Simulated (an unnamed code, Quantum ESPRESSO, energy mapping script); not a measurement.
**From total energies to J, by hand: MnPd**

Given the energies of a few magnetic orders of MnPd, solve for the couplings by hand and predict the energy of an order left out.

Program: the unnamed code. Level of theory: PBE; plane waves, collinear spin, no spin–orbit coupling. Results are calculated unless marked as measured.

**What experiment says.**

“Crystal and magnetic structure of antiferromagnetic Mn2PtPd” (2020, arxiv:2003.11569) quotes from earlier work for MnPd, L1_0 (CuAu-I type) (bulk crystal): ordering temperature (Neel temperature) 780 K [literature value quoted for comparison; sample details not given].

This is a report of a sequence of runs, with most program output left out.

In doubt: warnings of the run leave room for a lower electronic state (unnamed code), so energies may not be the lowest and differences between runs may mislead.

**1. The structure**

The structure is tetragonal, space group P4/mmm (No. 123). Conventional cell: a = 2.877 Å, b = 2.877 Å, c = 3.585 Å, α = 90.00°, β = 90.00°, γ = 90.00°. Nearest to Mn lie 8 Pd at 2.71 Å and 4 Mn at 2.88 Å. Nearest to Pd lie 8 Mn at 2.71 Å and 4 Pd at 2.88 Å. Farther neighbours are not listed.

**2. Two of the runs**

The parallel order and one order with opposed moments, in one cell and on one mesh:

Input file input.yaml:

```yaml
crystal:
  lattice:
    - [2.877, 0.0, 0.0]
    - [0.0, 2.877, 0.0]
    - [0.0, 0.0, 7.17]
  atoms:
    - { symbol: Mn, position: [0.0, 0.0, 0.0], spin: 3.5 }
    - { symbol: Mn, position: [0.0, 0.0, 0.5], spin: 3.5 }
    - { symbol: Pd, position: [0.5, 0.5, 0.25] }
    - { symbol: Pd, position: [0.5, 0.5, 0.75] }
magnetization:
  spin_polarized: true
kpoints:
  mp_grid: { grid: [13, 13, 5] }
hamiltonian:
  xc: pbe
scf:
  occupations: { method: fermi_dirac, width: 0.1 }
output:
  eigenvalues: true
```

Run with:

```bash
> dft run input.yaml --threads 8 --pin off --max-ram 14336MiB --backend cpu --events-out ev --progress --plain --runs-dir out
```

It took 3.9 s on 8 threads of Arm Neoverse V2, shared host; peak memory 0.67 GiB.

Changes to input.yaml since step 2:

```diff
@@ -7,3 +7,3 @@
     - { symbol: Mn, position: [0.0, 0.0, 0.0], spin: 3.5 }
-    - { symbol: Mn, position: [0.0, 0.0, 0.5], spin: 3.5 }
+    - { symbol: Mn, position: [0.0, 0.0, 0.5], spin: -3.5 }
     - { symbol: Pd, position: [0.5, 0.5, 0.25] }
```

Elapsed: 2.5 s, on 8 threads; peak memory 0.65 GiB.

At zero occupation width the energies are -21743.98498 and -21743.94476 eV for 2 Mn atoms, so ΔE = 1000 × (-21743.94476 − (-21743.98498)) / 2 = 20.11 meV a magnetic atom.

**3. The orders used, and who is opposed**

Each order is measured in this way from the parallel run of its own cell. n counts, for a mean magnetic atom, the neighbours of each shell whose moment is opposed.

| order | ΔE (meV) | n at 2.88 Å (of 4) | n at 3.58 Å (of 2) | n at 4.07 Å (of 4) |
| --- | --- | --- | --- | --- |
| compensated +− in cell A | ? | 4 | 2 | 0 |
| compensated +− in cell B | 20.11 | 0 | 2 | 0 |
| compensated +− in cell C | -128.67 | 2 | 0 | 4 |
| compensated +− in cell D | -276.92 | 4 | 0 | 0 |

Wanted: the couplings, and ΔE of the order “compensated +− in cell A”.

**4. The equations**

With E = −Σ J e·e over ordered pairs of unit vectors, an atom's energy is −Σ J (z − 2n), since each opposed neighbour turns +1 into −1. Against the parallel order, ΔE = 2 Σ n J:

- 4 J₂ = 20.11
- 4 J₁ + 8 J₃ = -128.67
- 8 J₁ = -276.92

Cramer's rule: the determinant of the left side is D = 256.0; with the column of each J replaced by the energies it is D₁ = -8861, D₂ = 1287 and D₃ = 313.3. So J₁ = -34.6 meV, J₂ = 5.03 meV and J₃ = 1.22 meV.

**5. The order left out**

ΔE = 8 × (-34.6) + 4 × (5.03) = -256.81 meV.

**6. Mean-field temperature**

In the lowest order (compensated +− in cell D) a spin feels the field h = 2 J₀ m with J₀ = Σ J (z − 2n) = (-34.6) × (-4) + (5.03) × (2) + (1.22) × (4) = 153.4 meV. For classical unit spins m ≈ h/3k_BT near the transition, so k_BT = 2 J₀/3 and T = 2 × 153.4 / (3 × 0.08617) = 1187 K.

**7. Outcome**

```yaml
j_mn_mn_at_2p88_a: -34.6 meV
j_mn_mn_at_3p58_a: 5.03 meV
j_mn_mn_at_4p07_a: 1.22 meV
delta_e_predicted_for_the_withheld_order: -257 meV
delta_e_of_the_withheld_run: -178 meV
mean_field_temperature_by_hand: 1187 K
```

**Reading.** The hand solution predicts -256.81 meV and the withheld run gave -177.95 meV, a miss of 78.86 meV on a scale of 277 meV. Farther shells, terms beyond the Heisenberg form or the mesh can cause that. A least-squares fit to all 4 orders gives -31.3, 11.6 and -0.419 meV. The least-squares couplings give 1136 K in mean field and 741 K by Monte Carlo, which keeps the fluctuations. Classical unit spins leave out the factor (S+1)/S, and mean field runs high for given couplings; the two errors pull opposite ways. Every order is gapless on its mesh at this level, so a short model of fixed moments is a rougher picture than for an insulator. This set was picked because its moments stay put and its equations are well conditioned; many sets are less well behaved. Shells left out of the hand model add to these values wherever the orders used reverse them, so each J is partly a sum. The orders cannot split some shells at all: the value at 2.88 Å holds J(2.88) + 2 J(6.43), the value at 3.58 Å holds J(3.58) + 4 J(5.42) + 4 J(6.78) and the value at 4.07 Å holds J(4.07) + 2 J(5.42). A fit with one more shell, at 4.60 Å, gives -30, 15, 1.2 and -2.5 meV and 1339 K in mean field.

Comparison with the measured values:

| quantity | measured | mean field, by hand | Monte Carlo, fitted couplings |
| --- | --- | --- | --- |
| ordering temperature (classical spins) (K) | 780 | 1187 (+52.2 %) | 741 (-4.9 %) |

Measured values from arxiv:2003.11569 (2020).

**Verdict.** For the ordering temperature, of the levels listed nearest comes Monte Carlo, fitted couplings (-4.9 %) and farthest mean field, by hand (+52.2 %). No cell relaxation is part of this session.

[Logs and program files are shortened in this print: banners, set-up blocks, solver, clock and traceback lines can be left out without a mark of their own.]

[Logs are printed without paths, hosts, clocks, repeated set-up lines and the standing remarks that a program may print on its own settings, such as how far it seeks lower states.]

[Hosts, paths, dates, database ids (printed as entryN), source tags and the programs' standing remarks are cut or masked in the printed files.]

[Where a cell is said to come from a database of computed structures, the database is the Materials Project.]

[This study's Quantum ESPRESSO runs used version 7.5.]
